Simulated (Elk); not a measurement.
**Energy-loss spectra of PbF2 (Fluorocronite) at finite momentum**

What would EELS show for PbF2 (Fluorocronite) at finite q? The cell comes from an older database entry, whose edges can differ from later determinations, mostly by under a per cent.

Method: DFT, PBE, all-electron APW+lo, Dirac cores, scalar-relativistic bands, RPA, finite momentum transfer, in Elk 11.2.3 (patched build).

The database entry behind the starting cell differs from later determinations by our own check (0.1 to 0.3 % short, probably kX units), so it need not match the best structure at ambient conditions.

### Step 1. The starting structure

Symmetry: Fm-3m, No. 225, cubic system. Conventional cell: a = 5.927 Å, b = 5.927 Å, c = 5.927 Å, α = 90.00°, β = 90.00°, γ = 90.00°. Pb has 8 F at 2.57 Å nearest. Nearest to F lie 4 Pb at 2.57 Å. Farther neighbours and most contacts between anions are not listed.

Coordinates:

```cif
data_structure
_symmetry_space_group_name_H-M 'Fm-3m'
_symmetry_Int_Tables_number 225
_cell_length_a 5.9273
_cell_length_b 5.9273
_cell_length_c 5.9273
_cell_angle_alpha 90.000
_cell_angle_beta 90.000
_cell_angle_gamma 90.000
_cell_volume 208.25
loop_
_atom_site_label
_atom_site_type_symbol
_atom_site_symmetry_multiplicity
_atom_site_Wyckoff_symbol
_atom_site_fract_x
_atom_site_fract_y
_atom_site_fract_z
_atom_site_occupancy
Pb1 Pb 4 a 0.00000 0.00000 0.00000 1
F1 F 8 c 0.25000 0.25000 0.75000 1
```

### Step 2. Ground state

The self-consistent density comes first; it also tells whether there is a gap, which decides the occupations and the need for a Drude term.

This step: DFT, PBE, all-electron APW+lo, Dirac cores, scalar-relativistic bands, ground state (Elk 11.2.3 (patched build)).

Input file elk.in:

```
tasks
  0
  120

xctype
  20

nempty
  14

lorbcnd
  .true.

rgkmax
  7.0

swidth
  0.0018375

maxscl
  100

epsengy
  1e-05

sppath
  './'

avec
  0.000000000000 5.600505726508 5.600505726508
  5.600505726508 0.000000000000 5.600505726508
  5.600505726508 5.600505726508 0.000000000000

atoms
  2
  'Pb.in'
  1
  0.000000000000 0.000000000000 0.000000000000   0.000 0.000 0.000
  'F.in'
  2
  0.750000000000 0.750000000000 0.750000000000   0.000 0.000 0.000
  0.250000000000 0.250000000000 0.250000000000   0.000 0.000 0.000

ngridk
  9 9 9
```

Run with:

```console
$ OMP_NUM_THREADS=4 elk
```

Numbers of over 12 decimals in the logs are rounded to 6 here.

Output:

```text
┌─────────────────────────┐
│ Elk code version 11.2.3 │
└─────────────────────────┘

All units are atomic (Hartree, Bohr, etc.)

┌─────────────────────────────────────────────────┐
│ Ground-state run starting from atomic densities │
└─────────────────────────────────────────────────┘

Lattice vectors :
   0.000000000       5.600505727       5.600505727
   5.600505727       0.000000000       5.600505727
   5.600505727       5.600505727       0.000000000

Reciprocal lattice vectors :
 -0.5609480299      0.5609480299      0.5609480299
[...]
muffin-tins (core leakage)
  species : 1 (Pb)
[...]
species : 2 (F)
   atom 1                    :    8.992602002     ( -0.2954233254E-06)
   atom 2                    :    8.992602002     ( -0.2954233254E-06)
 total in muffin-tins        :    98.03665154
 total calculated charge     :    99.99844768
 total charge                :    100.0000000
 error                       :   0.1552324042E-02

┌──────────────────────────────┐
│ Self-consistent loop stopped │
└──────────────────────────────┘

Warning : core states of species 1 leak from the muffin-tin :   0.1159052886E-02

Wrote STATE.OUT
[key lines of the parts left out:]
total energy                :     -21128.539937373
```

Elapsed: 15 s, on 4 threads of Arm Neoverse V1, shared host; peak memory 0.12 GiB.

Read-outs, printed or worked out from the files:

| Quantity | Value |
| --- | --- |
| total energy | -21129 Ha |
| Fermi energy | 2.003 eV |
| DOS at the Fermi level | 2.00e-9 states/eV/cell |
| gap on the k-mesh | 4.462 eV |
| direct gap on the mesh | 4.642 eV |

There is a gap, 4.46 eV on this mesh (points off the mesh can give less).

### Step 3. Loss at finite momentum

At finite momentum transfer the loss function −Im 1/ε shows plasmons and single-particle transitions.

This step: DFT, PBE, all-electron APW+lo, Dirac cores, scalar-relativistic bands, RPA, finite momentum transfer (Elk 11.2.3 (patched build)).

Changes to elk.in since step 2:

```diff
@@ -1,4 +1,12 @@
 tasks
-  0
-  120
+  320
+
+fxctype
+  1
+
+gmaxrf
+  2.2
+
+vecql
+  0.222222222222 0.000000000000 0.000000000000
 
@@ -17,9 +25,7 @@
 swidth
-  0.0018375
+  0.0036749
 
-maxscl
-  100
-
-epsengy
-  1e-05
+wplot
+  400 100 0
+  0.0 1.10248
```

Run with:

```console
$ OMP_NUM_THREADS=4 elk
```

Output:

```text
┌─────────────────────────────────┐
│ Elk code version 11.2.3 started │
└─────────────────────────────────┘

Info(readinput): the functional depends on the density's gradient
 muffin-tin radial points multiplied by    2.00000
 (not where nrmtscf is given)

┌────────────────────┐
│ Current task : 320 │
└────────────────────┘

Info(tddftlr):
 Dielectric tensor written to EPSILON_TDDFT.OUT
 Inverse written to EPSINV_TDDFT.OUT
 q-vector (lattice coordinates) :
  0.2222222222       0.000000000       0.000000000
 q-vector length :   0.2159089974

┌──────────────────┐
│ Elk code stopped │
└──────────────────┘
```

Wall time 4.9 min (4 threads); peak memory 0.13 GiB; 20 min of CPU time.

Read-outs, printed or worked out from the files:

- centre of weight of the strongest loss peak in the window: 22.89 eV

The loss function −Im 1/ε(q,E), q = 0.41 Å⁻¹ has structure finer than the step of the table below, so its rows give means over 1 eV, whole bins alone (the curve runs from 0.075 to 29.9 eV). Peaks (eV: height): 11.7: 1.26, 14.6: 0.815, 20.2: 0.906, 22.7: 1.93.

|q| = 0.41 Å⁻¹. The momentum lies along (-0.58, 0.58, 0.58). Table of loss function −Im 1/ε(q,E), q = 0.41 Å⁻¹ by energy loss; means over each step:

energy loss (eV), loss function −Im 1/ε(q,E), q = 0.41 Å⁻¹ and a bar:
```
        1       0.00 
        2       0.00 
        3       0.00 
        4       0.01 
        5       0.04 #
        6       0.09 ##
        7       0.13 ###
        8       0.22 #####
        9       0.39 ########
       10       0.39 ########
       11       0.82 ##################
       12       0.87 ###################
       13       0.44 ##########
       14       0.40 #########
       15       0.48 ##########
       16       0.23 #####
       17       0.33 #######
       18       0.42 #########
       19       0.40 #########
       20       0.67 ###############
       21       0.60 #############
       22       0.48 ##########
       23       1.38 ##############################
       24       0.73 ################
       25       0.53 ############
       26       0.38 ########
       27       0.30 #######
       28       0.21 #####
       29       0.27 ######
```

### Step 4. Summary of results

| Item | Value |
| --- | --- |
| centre of weight of the strongest loss peak in the window (loss at finite momentum, q = 0.41 per Å) | 22.9 eV |

What this shows: At q = 0.41 Å⁻¹ the loss function has distinct maxima near 11.7 eV, 14.6 eV, 20.3 eV and 22.8 eV. Heights and fine structure depend on the k-mesh and the broadening typed. Spin-orbit coupling is left out although heavy atoms are present. The window ends at 30 eV, and stronger loss can lie above it. Excitons are missing, and the PBE gap shifts the onset of loss.

[Machine, clock and banner lines and Python warnings are left out of the logs.]

[Logs are printed without paths, hosts, clocks, repeated set-up lines and the standing remarks that a program may print on its own settings, such as how far it seeks lower states.]

[Hosts, paths, dates, database ids (printed as entryN), source tags and the programs' standing remarks are cut or masked in the printed files.]
